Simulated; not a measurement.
# V_H in MgH2 (Pbcn), charge −1

How does the lattice of MgH2 (Pbcn) respond to V_H at charge −1, and which states lie at the filling edge? The model is a cell of 96 host atoms with 1 H taken out.

Calculated with an electronic-structure code; plane-wave PAW DFT, PBEsol; relaxation and single points of a defect supercell at fixed charge in a uniform background.

Most raw output is cut from this account.

**1. Set-up**

The cell holds 95 atoms: 32 Mg and 63 H. Cell: a = 8.952 Å, b = 10.787 Å, c = 9.789 Å, α = 90.0°, β = 90.0°, γ = 90.0°. It derives from MgH2 (space group Pbcn). Nearest the centre at fractional (0.635, 0.447, 0.539): Mg62 at 1.90 Å, Mg49 at 1.94 Å, Mg86 at 1.99 Å, H80 at 2.48 Å, H65 at 2.65 Å, H95 at 2.70 Å, H83 at 2.70 Å, H93 at 2.70 Å. The cell carries charge −1.

Screening for the image-charge correction: ε∞ = (4.23, 4.33, 4.34), ε0 = (11.82, 11.40, 11.83), from a response run on this crystal (DFPT, PBEsol) at that run's own cell.

The cell's shortest repeat is 9.0 Å.

**2. Relaxing the atoms, PBEsol**

Each atom starts 0.05 Å or so off its site in a random direction. Forces are taken at one point at (¼, ¼, ¼). The cell holds 1 electron more than the neutral one, with a uniform background that keeps it neutral on the whole.

qm1.relax/input.yaml

```yaml
crystal:
  lattice:
    - [8.95206302, 0.0, 0.0]
    - [0.0, 10.78733776, 0.0]
    - [0.0, 0.0, 9.78929049]
  atoms:
    - { symbol: Mg, position: [0.25, 0.41523406, 0.375] }
    - { symbol: Mg, position: [0.0, 0.33476594, 0.125] }
[... 1 atom line left out ...]
    - { symbol: Mg, position: [0.0, 0.16523406, 0.375] }
    - { symbol: H, position: [0.36499793, 0.4469636, 0.21055013] }
[... 1 atom line left out ...]
    - { symbol: H, position: [0.38500207, 0.3030364, 0.46055013] }
[... 3 atom lines left out ...]
    - { symbol: H, position: [0.38500207, 0.1969636, 0.21055013] }
[... 2 atom lines left out ...]
    - { symbol: Mg, position: [0.0, 0.33476594, 0.625] }
[... 2 atom lines left out ...]
    - { symbol: H, position: [0.36499793, 0.4469636, 0.71055013] }
[... 2 atom lines left out ...]
    - { symbol: H, position: [0.13500207, 0.4469636, 0.53944987] }
[... 2 atom lines left out ...]
    - { symbol: H, position: [0.38500207, 0.1969636, 0.71055013] }
[... 4 atom lines left out ...]
    - { symbol: Mg, position: [0.0, 0.66523406, 0.375] }
[... 2 atom lines left out ...]
    - { symbol: H, position: [0.38500207, 0.8030364, 0.46055013] }
[... 1 atom line left out ...]
    - { symbol: H, position: [0.36499793, 0.5530364, 0.46055013] }
[... 1 atom line left out ...]
    - { symbol: H, position: [0.38500207, 0.6969636, 0.21055013] }
[... 3 atom lines left out ...]
    - { symbol: Mg, position: [0.25, 0.58476594, 0.625] }
[... 7 atom lines left out ...]
    - { symbol: H, position: [0.38500207, 0.6969636, 0.71055013] }
[... 1 atom line left out ...]
    - { symbol: Mg, position: [0.75, 0.41523406, 0.375] }
    - { symbol: Mg, position: [0.5, 0.33476594, 0.125] }
[... 1 atom line left out ...]
    - { symbol: Mg, position: [0.5, 0.16523406, 0.375] }
    - { symbol: H, position: [0.86499793, 0.4469636, 0.21055013] }
    - { symbol: H, position: [0.61499793, 0.3030364, 0.28944987] }
    - { symbol: H, position: [0.88500207, 0.3030364, 0.46055013] }
[... 3 atom lines left out ...]
    - { symbol: H, position: [0.88500207, 0.1969636, 0.21055013] }
[... 1 atom line left out ...]
    - { symbol: Mg, position: [0.75, 0.41523406, 0.875] }
    - { symbol: Mg, position: [0.5, 0.33476594, 0.625] }
    - { symbol: Mg, position: [0.75, 0.08476594, 0.625] }
    - { symbol: Mg, position: [0.5, 0.16523406, 0.875] }
    - { symbol: H, position: [0.86499793, 0.4469636, 0.71055013] }
    - { symbol: H, position: [0.61499793, 0.3030364, 0.78944987] }
[... 2 atom lines left out ...]
    - { symbol: H, position: [0.61499793, 0.1969636, 0.53944987] }
    - { symbol: H, position: [0.88500207, 0.1969636, 0.71055013] }
[... 3 atom lines left out ...]
    - { symbol: Mg, position: [0.75, 0.58476594, 0.125] }
    - { symbol: Mg, position: [0.5, 0.66523406, 0.375] }
[... 1 atom line left out ...]
    - { symbol: H, position: [0.61499793, 0.8030364, 0.28944987] }
    - { symbol: H, position: [0.88500207, 0.8030364, 0.46055013] }
[... 1 atom line left out ...]
    - { symbol: H, position: [0.86499793, 0.5530364, 0.46055013] }
[... 1 atom line left out ...]
    - { symbol: H, position: [0.88500207, 0.6969636, 0.21055013] }
    - { symbol: H, position: [0.63500207, 0.5530364, 0.28944987] }
[... 1 atom line left out ...]
    - { symbol: Mg, position: [0.5, 0.83476594, 0.625] }
    - { symbol: Mg, position: [0.75, 0.58476594, 0.625] }
    - { symbol: Mg, position: [0.5, 0.66523406, 0.875] }
[... 1 atom line left out ...]
    - { symbol: H, position: [0.61499793, 0.8030364, 0.78944987] }
[... 2 atom lines left out ...]
    - { symbol: H, position: [0.86499793, 0.5530364, 0.96055013] }
    - { symbol: H, position: [0.61499793, 0.6969636, 0.53944987] }
    - { symbol: H, position: [0.88500207, 0.6969636, 0.71055013] }
    - { symbol: H, position: [0.63500207, 0.5530364, 0.78944987] }
  host:
    repeats: [2, 2, 2]
    atoms:
      - { symbol: Mg, position: [0.5, 0.83046813, 0.75] }
      - { symbol: Mg, position: [0.0, 0.66953187, 0.25] }
      # ... 10 more atoms of the perfect host
total_charge: -1
basis:
  ecutwfc: 420
  xc_grid: 2
hamiltonian:
  xc: pbesol
kpoints:
  mp_grid: { grid: [1, 1, 1], shift: [0.25, 0.25, 0.25] }
scf:
  occupations: { method: fixed }
  max_iter: 80
output:
  forces: true
  charged_corrections:
    epsilon: [4.23, 4.33, 4.34]
    static_epsilon: [11.82, 11.4, 11.83]
    defect_position: [0.635002, 0.446964, 0.53945]
relax:
  f_tol: 0.02
  max_steps: 80
  random_displacement: { amplitude: 0.05, seed: 7940 }
checkpoint:
  write: "../qm1.relax.run"
  compress: false
  write_wavefunctions: true
  write_every: 100000
```

Started as:

```bash
> dft run input.yaml --threads 4 --pin off --max-ram 7536MiB --backend cpu --events-out ev --progress --plain --runs-dir out
```

Wall time 48 s (4 threads of Arm Neoverse V1, shared host); peak memory 1.7 GiB.

Relaxation path:

```csv
step,energy less that of the first step (eV),largest force component (eV/Å)
1,0.0000,1.0086
2,-0.7967,0.3246
3,-0.9135,0.1867
4,-0.9350,0.0291
5,-0.9369,0.0058
```

The atoms that moved most (Å, from the sites as typed, ahead of the random displacement, the mean shift of all atoms taken out):

```csv
atom,dx,dy,dz,length
Mg62,0.181,0.214,-0.102,0.298
Mg49,-0.106,0.003,0.115,0.157
H65,0.082,0.047,0.094,0.133
Mg86,-0.076,-0.089,-0.031,0.121
H33,-0.085,0.039,-0.031,0.098
H93,0.048,0.084,-0.016,0.098
H23,0.033,0.054,-0.050,0.081
H95,0.028,0.024,0.071,0.080
```

The largest force component ends at 0.0058 eV/Å, within the tolerance of 0.02 eV/Å. The energy fell by 0.94 eV, counted from the randomly displaced start.

Neighbours of the ideal centre at the end:

```csv
atom,distance (Å)
Mg62,1.606
Mg49,1.797
Mg86,1.872
H80,2.506
H83,2.728
H69,2.736
H95,2.770
H93,2.779
H65,2.779
```

**3. Levels and charges at this geometry**

Defect states can disperse in a cell of this size, so the energy is taken again at a 2×2×2 shifted mesh, on the relaxed structure. This run also reports how far each state near the gap is spread.

The sampling is now a 2×2×2 shifted mesh.

qm1.point/input.yaml

```yaml
crystal:
  checkpoint: "../qm1.relax.run"
  host: checkpoint
total_charge: -1
basis:
  ecutwfc: 420
  xc_grid: 2
hamiltonian:
  xc: pbesol
kpoints:
  mp_grid: { grid: [2, 2, 2], shift: [0.5, 0.5, 0.5] }
scf:
  occupations: { method: fermi_dirac, width: 0.01 }
  max_iter: 80
output:
  forces: true
  eigenvalues: true
  charged_corrections:
    epsilon: [4.23, 4.33, 4.34]
    static_epsilon: [11.82, 11.4, 11.83]
    defect_position: [0.635002, 0.446964, 0.53945]
  eigenstates: { localisation: true }
  populations: true
  band_densities: [{ bands: [v1, v1] }, { bands: [c1, c1] }]
  write_density: true
  write_potential: true
  volumetric_format: npy
checkpoint:
  read: "../qm1.relax.run"
  write: "../qm1.point.run"
  compress: false
  write_wavefunctions: false
  write_every: 100000
```

Elapsed: 87 s, on 4 threads; peak memory 4.7 GiB; 5.6 min of CPU time.

Under PBEsol at a 2×2×2 shifted mesh the largest force component on this structure is 0.02 eV/Å.

From eigenstates.tsv, first k-point; energies on the run's zero. The participation number counts the atoms that a state is spread over, of 95; bands count from 0.

```csv
spin,band,energy (eV),occupation,participation,largest share on,share
both,186,1.864,2.00,46.8,H54,0.05
both,187,1.924,2.00,53.7,H92,0.04
both,188,1.966,2.00,48.2,H23,0.05
both,189,2.013,2.00,51.6,H58,0.04
both,190,2.062,2.00,53.2,H7,0.04
both,191,4.513,2.00,11.2,Mg62,0.20
both,192,6.088,0.00,92.3,H88,0.01
both,193,6.274,0.00,93.1,H33,0.01
both,194,6.465,0.00,92.1,Mg49,0.02
both,195,6.564,0.00,91.1,H41,0.02
both,196,6.666,0.00,88.9,H5,0.02
```

Under PBEsol at the first k-point of a 2×2×2 shifted mesh, the highest filled state is spread over 11 of 95 atoms, and the lowest empty one, 1.58 eV above it, is spread over 92 of 95 atoms.

Valence electrons by atom (Löwdin), nearest atoms first, with the excess over far atoms of the same element, which can also hold differences between inequivalent host sites (the log counts sites from 0):

```csv
atom,distance from the centre (Å),electrons,excess
Mg62,1.61,8.972,0.394
Mg49,1.80,8.820,0.243
Mg86,1.87,8.764,0.186
H80,2.51,1.680,0.008
H83,2.73,1.670,-0.002
H69,2.74,1.673,0.001
H95,2.77,1.672,0.000
H93,2.78,1.674,0.001
```

Smooth density of the highest filled band in the ac plane at fractional y = 0.447, through the centre, with atoms of Mg and H within 0.45 Å of it.

Values in Å⁻³, 13 rows by 16 columns, each cell a mean:
```
0.00 0.00 0.00 0.00 0.00 0.00 0.00 0.00 0.00 0.00 0.00 0.00 0.00 0.00 0.00 0.00
0.00 0.00 0.00 0.00 0.00 0.00 0.00 0.00 0.00 0.00 0.00 0.00 0.00 0.00 0.00 0.00
0.00 0.00 0.00 0.00 0.00 0.01 0.00 0.00 0.00 0.00 0.00 0.00 0.00 0.01 0.01 0.01
0.00 0.00 0.00 0.00 0.01 0.02 0.01 0.00 0.01 0.01 0.02 0.01 0.00 0.01 0.02 0.01
0.00 0.00 0.00 0.00 0.00 0.00 0.00 0.01 0.04 0.07 0.08 0.06 0.02 0.00 0.00 0.00
0.00 0.00 0.01 0.00 0.00 0.00 0.00 0.02 0.07 0.12 0.14 0.11 0.05 0.01 0.00 0.00
0.00 0.00 0.00 0.00 0.00 0.00 0.00 0.02 0.05 0.10 0.13 0.10 0.05 0.01 0.00 0.00
0.00 0.00 0.00 0.00 0.00 0.00 0.00 0.01 0.02 0.04 0.05 0.03 0.01 0.00 0.00 0.00
0.00 0.00 0.00 0.00 0.00 0.00 0.00 0.00 0.00 0.01 0.01 0.00 0.00 0.00 0.00 0.00
0.00 0.00 0.00 0.00 0.00 0.00 0.00 0.00 0.00 0.00 0.00 0.00 0.00 0.00 0.00 0.00
0.00 0.00 0.00 0.00 0.00 0.00 0.00 0.00 0.00 0.00 0.00 0.00 0.00 0.00 0.00 0.00
0.00 0.00 0.00 0.00 0.00 0.00 0.00 0.00 0.00 0.00 0.00 0.00 0.00 0.00 0.00 0.00
0.00 0.00 0.00 0.00 0.00 0.00 0.00 0.00 0.00 0.00 0.00 0.00 0.00 0.00 0.00 0.00
```
Columns run along a (9.0 Å), rows up along c (9.8 Å). Atoms in or near the plane, at fractional coordinates: Mg at (0.25, 0.38), H at (0.37, 0.21), H at (0.14, 0.04), Mg at (0.25, 0.87), H at (0.37, 0.71), H at (0.13, 0.54), Mg at (0.74, 0.39), H at (0.86, 0.22), H at (0.64, 0.04), Mg at (0.75, 0.88), H at (0.87, 0.72).

Smooth density of the lowest empty band in the ac plane at fractional y = 0.447, through the centre, with atoms of Mg and H within 0.45 Å of it.

Values in units of 1e-3 Å⁻³, 13 rows by 16 columns, each cell a mean:
```
0.9 2.3 3.9 3.2 1.7 1.0 0.5 0.3 0.8 1.7 2.8 2.3 1.4 0.9 0.5 0.4
1.5 2.2 2.9 1.9 1.9 2.7 2.6 1.6 1.2 1.6 1.9 1.3 1.4 2.3 2.6 1.8
0.7 0.4 0.6 1.1 2.0 3.5 2.9 1.4 0.6 0.3 0.4 0.8 1.7 3.2 3.0 1.6
1.7 2.1 2.2 1.9 1.4 1.3 1.3 1.0 1.3 1.7 2.1 2.0 1.5 1.4 1.5 1.3
3.9 4.0 3.3 2.3 1.8 2.3 3.2 3.2 2.8 2.8 2.8 2.5 2.4 2.7 3.4 3.7
2.3 1.7 1.3 1.3 2.0 3.1 3.6 3.2 2.1 1.2 0.9 1.5 2.7 3.7 3.9 3.3
0.7 1.4 2.7 2.5 1.8 1.2 0.9 1.1 1.3 1.6 1.7 1.6 1.8 1.6 1.1 0.7
1.2 2.6 3.9 2.6 1.5 1.2 0.9 0.9 1.6 2.6 2.8 1.5 1.1 1.1 0.9 0.7
0.8 1.0 1.6 1.5 2.1 3.4 2.8 1.4 0.8 1.0 1.2 1.1 2.0 3.2 2.5 1.3
0.6 0.9 1.5 1.9 2.2 2.5 1.6 0.7 0.4 0.6 1.1 1.8 2.3 2.5 1.5 0.6
3.2 3.8 3.5 2.4 1.3 1.3 1.9 2.1 2.5 2.9 2.7 2.1 1.4 1.4 1.7 2.3
3.8 3.6 2.7 1.7 1.9 3.0 3.9 3.9 3.4 2.9 2.1 1.6 2.0 3.0 3.9 4.0
1.1 1.2 1.8 1.6 1.9 2.2 2.1 1.7 1.3 1.1 1.4 1.5 2.2 2.5 2.2 1.6
```
Columns run along a (9.0 Å), rows up along c (9.8 Å). Atoms in or near the plane, at fractional coordinates: Mg at (0.25, 0.38), H at (0.37, 0.21), H at (0.14, 0.04), Mg at (0.25, 0.87), H at (0.37, 0.71), H at (0.13, 0.54), Mg at (0.74, 0.39), H at (0.86, 0.22), H at (0.64, 0.04), Mg at (0.75, 0.88), H at (0.87, 0.72).

Valence density in the ac plane at fractional y = 0.447, through the centre, with atoms of Mg and H within 0.45 Å of it. It is the smooth field of the valence electrons, not physical close to the nuclei.

Values in units of 1e0 e/Å³, 13 rows by 16 columns, each cell a mean:
```
0.0 0.1 0.2 0.4 0.5 0.1 0.1 0.0 0.0 0.1 0.2 0.4 0.6 0.1 0.1 0.0
0.0 0.1 0.1 3.3 6.5 0.4 0.1 0.0 0.0 0.1 0.1 3.5 6.6 0.5 0.1 0.0
0.0 0.1 0.1 0.4 0.7 0.3 0.2 0.1 0.0 0.1 0.1 0.3 0.6 0.3 0.2 0.1
0.1 0.1 0.1 0.1 0.2 0.8 0.8 0.2 0.1 0.1 0.1 0.1 0.2 0.7 1.0 0.2
0.1 0.1 0.1 0.1 0.1 0.3 0.3 0.1 0.1 0.1 0.1 0.1 0.1 0.2 0.3 0.1
0.1 0.5 0.9 0.3 0.1 0.1 0.1 0.1 0.1 0.1 0.2 0.1 0.1 0.1 0.1 0.1
0.1 0.3 0.6 0.3 0.1 0.1 0.1 0.1 0.1 0.1 0.2 0.2 0.2 0.1 0.1 0.0
0.0 0.1 0.1 1.9 3.6 0.3 0.1 0.0 0.0 0.1 0.2 4.1 4.0 0.2 0.1 0.0
0.0 0.1 0.1 1.7 3.3 0.3 0.1 0.0 0.0 0.1 0.1 2.0 1.9 0.2 0.1 0.0
0.0 0.1 0.1 0.1 0.2 0.5 0.5 0.1 0.0 0.1 0.1 0.1 0.2 0.6 0.5 0.1
0.1 0.1 0.1 0.1 0.2 0.7 0.7 0.2 0.1 0.1 0.1 0.1 0.2 0.6 0.6 0.2
0.1 0.2 0.4 0.2 0.1 0.1 0.1 0.1 0.1 0.2 0.4 0.2 0.1 0.1 0.1 0.1
0.1 0.5 1.1 0.3 0.1 0.1 0.1 0.1 0.1 0.5 1.1 0.3 0.1 0.1 0.1 0.1
```
Columns run along a (9.0 Å), rows up along c (9.8 Å). Atoms in or near the plane, at fractional coordinates: Mg at (0.25, 0.38), H at (0.37, 0.21), H at (0.14, 0.04), Mg at (0.25, 0.87), H at (0.37, 0.71), H at (0.13, 0.54), Mg at (0.74, 0.39), H at (0.86, 0.22), H at (0.64, 0.04), Mg at (0.75, 0.88), H at (0.87, 0.72).

**4. One more run at this charge**

The first relaxation is repeated from another random start, with a change in its input.

qm1.try0/input.yaml

```yaml
crystal:
  lattice:
    - [8.95206302, 0.0, 0.0]
    - [0.0, 10.78733776, 0.0]
    - [0.0, 0.0, 9.78929049]
  atoms:
    - { symbol: Mg, position: [0.25, 0.41523406, 0.375] }
    - { symbol: Mg, position: [0.0, 0.33476594, 0.125] }
[... 4 atom lines left out ...]
    - { symbol: H, position: [0.38500207, 0.3030364, 0.46055013] }
[... 25 atom lines left out ...]
    - { symbol: H, position: [0.36499793, 0.5530364, 0.46055013] }
[... 15 atom lines left out ...]
    - { symbol: Mg, position: [0.75, 0.41523406, 0.375] }
[... 5 atom lines left out ...]
    - { symbol: H, position: [0.88500207, 0.3030364, 0.46055013] }
[... 6 atom lines left out ...]
    - { symbol: Mg, position: [0.5, 0.33476594, 0.625] }
[... 2 atom lines left out ...]
    - { symbol: H, position: [0.86499793, 0.4469636, 0.71055013] }
[... 3 atom lines left out ...]
    - { symbol: H, position: [0.61499793, 0.1969636, 0.53944987] }
[... 10 atom lines left out ...]
    - { symbol: H, position: [0.86499793, 0.5530364, 0.46055013] }
[... 2 atom lines left out ...]
    - { symbol: H, position: [0.63500207, 0.5530364, 0.28944987] }
[... 2 atom lines left out ...]
    - { symbol: Mg, position: [0.75, 0.58476594, 0.625] }
[... 6 atom lines left out ...]
    - { symbol: H, position: [0.61499793, 0.6969636, 0.53944987] }
[... 1 atom line left out ...]
    - { symbol: H, position: [0.63500207, 0.5530364, 0.78944987] }
  host:
    repeats: [2, 2, 2]
    atoms:
      - { symbol: Mg, position: [0.5, 0.83046813, 0.75] }
      - { symbol: Mg, position: [0.0, 0.66953187, 0.25] }
      # ... 10 more atoms of the perfect host
total_charge: -1
basis:
  ecutwfc: 420
  xc_grid: 2
hamiltonian:
  xc: pbesol
kpoints:
  mp_grid: { grid: [1, 1, 1], shift: [0.25, 0.25, 0.25] }
scf:
  occupations: { method: fermi_dirac, width: 0.01 }
  max_iter: 80
output:
  forces: true
  charged_corrections:
    epsilon: [4.23, 4.33, 4.34]
    static_epsilon: [11.82, 11.4, 11.83]
    defect_position: [0.635002, 0.446964, 0.53945]
relax:
  f_tol: 0.02
  max_steps: 40
  random_displacement: { amplitude: 0.05, seed: 8040 }
magnetization:
  spin_polarized: true
  initial_magnetization: 2
```

Wall time 2.5 min (4 threads); peak memory 2.7 GiB; 9.9 min of CPU time.

The change under test: free moment. Keys that steer the run, such as step limits, occupations and the start, can differ too, as the input shows.

Relaxation path:

```csv
step,energy less that of the first step (eV),largest force component (eV/Å)
1,0.0000,0.8333
2,-1.0085,0.2014
3,-1.0890,0.1145
4,-1.1037,0.0309
5,-1.1056,0.0055
```

The atoms that moved most (Å, from the sites as typed, ahead of the random displacement, the mean shift of all atoms taken out):

```csv
atom,dx,dy,dz,length
Mg62,0.180,0.212,-0.103,0.297
Mg49,-0.106,0.004,0.116,0.157
H65,0.084,0.049,0.096,0.136
Mg86,-0.076,-0.090,-0.031,0.122
H33,-0.084,0.038,-0.031,0.097
H93,0.047,0.083,-0.016,0.097
H23,0.033,0.056,-0.050,0.082
H95,0.029,0.024,0.071,0.080
```

With the change (free moment) the relaxation ends 0.000 eV below the first, level with it.

The relaxation ends 12 meV an atom lower than the displaced start, with a largest force component of 0.0055 eV/Å. No moment survives the cycle: this start ends non-magnetic.

**5. Outcome**

```yaml
charge: −1
total_moment: none, the run has no spin polarisation
energy_gained_in_the_first_finished_relaxation_of_this_state_as_set_up: 0.94 eV, from the randomly displaced start
largest_displacement_from_the_ideal_sites: 0.30 Å
atoms_nearest_to_the_centre: Mg 1.61, Mg 1.80, Mg 1.87, H 2.51, H 2.73, H 2.74, H 2.77, H 2.78, H 2.78 Å
correction_by_place_levels_image_charge_and_alignment_pbesol: 0.18 eV
highest_filled_state_at_the_first_k_point: spread over 11 of 95 atoms
lowest_empty_state_at_the_first_k_point: 1.58 eV above it, spread over 92 of 95 atoms
```

At charge −1 the cell relaxes by 0.94 eV from its start (a figure that depends in part on that start) in its first finished relaxation; after the last one (PBEsol) atoms stand up to 0.30 Å from the ideal sites; at the first k-point the highest filled state is spread over 11 of 95 atoms and the lowest empty one lies 1.58 eV above it. place-levels (PBEsol) holds charge −1 at 0 μB, and puts (0/−1) at 2.69 eV above the valence top, with a gap of 3.40 eV. The energy fell by 0.937 eV from the randomly displaced start; against the sites as typed, Mg62 ends farthest off, by 0.30 Å, once the mean shift is taken out. Against a neutral run at the same places, place-levels reads the difference in charge as narrow (1.16 Å where it is widest against the cell, wide from 1.55 Å); the carrier so read can be that of either run. With the change (free moment) the relaxation ends 0.000 eV below the first, level with it. What this leaves open: the images are only 9.0 Å apart; PBEsol makes the gap too small and tends to spread out bound carriers.

[Logs are printed without paths, hosts, clocks, repeated set-up lines and the standing remarks that a program may print on its own settings, such as how far it seeks lower states.]

[Hosts, paths, dates, database ids (printed as entryN), source tags and the programs' standing remarks are cut or masked in the printed files.]

[A defect's name tells the site on which it was built; relaxed atoms can leave that site.]

[For some hosts the program warned that the k-mesh of the response run may be too coarse for force constants and the static dielectric constant; such warnings are not shown here.]
